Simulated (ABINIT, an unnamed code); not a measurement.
Planning a run of ABINIT 10.8.3.22 (patched build) on SiC (F-43m). The input:

```
acell 3*1.0 Angstrom
rprim 
  -0.000000000000 2.179000000000 2.179000000000
  2.179000000000 -0.000000000000 2.179000000000
  2.179000000000 2.179000000000 -0.000000000000
ntypat 2
znucl 14 6
natom 2
typat 1 2
xred 
  0.000000000000 0.000000000000 0.000000000000
  0.250000000000 0.250000000000 0.250000000000
pp_dirpath "pseudos"
pseudos "Si.upf, C.upf"
ecut 37
ngkpt 10 10 10
nshiftk 1
shiftk 0.11 0.21 0.31
kptopt 3
chksymbreak 0
istwfk *1
occopt 1
irdwfk 1
optdriver 99
bs_calctype 1
mbpt_sciss 0.529 eV
bs_loband 2
nband 6
bs_exchange_term 1
bs_coulomb_term 21
bs_coupling 0
bs_algorithm 2
bs_freq_mesh 0 11 0.1 eV
zcut 0.15 eV
ecuteps 3
ecutwfn 18.5
inclvkb 2
mdf_epsinf 6.96
irdden 1
bs_haydock_niter 300
bs_haydock_tol -0.02 0
indata_prefix "in"
outdata_prefix "out"
tmpdata_prefix "tmp"
```

```sh
abinit run.abi > log
```

Estimate wall time and host memory on 1 MPI rank of Arm Neoverse V2, shared host.

It took 8.9 min; on shared hardware allow 4.5 min to 18 min. Peak host memory was 0.95 GiB.

The kernel grows as the square of the matrix size, and full diagonalisation as its cube.

[Paths, hosts, dates, memory and timing lines, banners, echoed tables and standing remarks are left out of the program output.]

[Logs are printed without paths, hosts, clocks, repeated set-up lines and the standing remarks that a program may print on its own settings, such as how far it seeks lower states.]

[Runs of the session that timed out or met a known fault of the program may be left out.]

[Hosts, paths, dates, database ids (printed as entryN), source tags and the programs' standing remarks are cut or masked in the printed files.]

[G0W0 gaps are taken among the corrected bands and points alone; a level outside them can change the order at an edge.]

[Where the unnamed code stands beside ABINIT at settings called matched, ABINIT's density can come from a denser mesh and the files from another edition; pairs whose starting gaps differed by over 0.03 eV were left out, so agreement reads better than it is.]
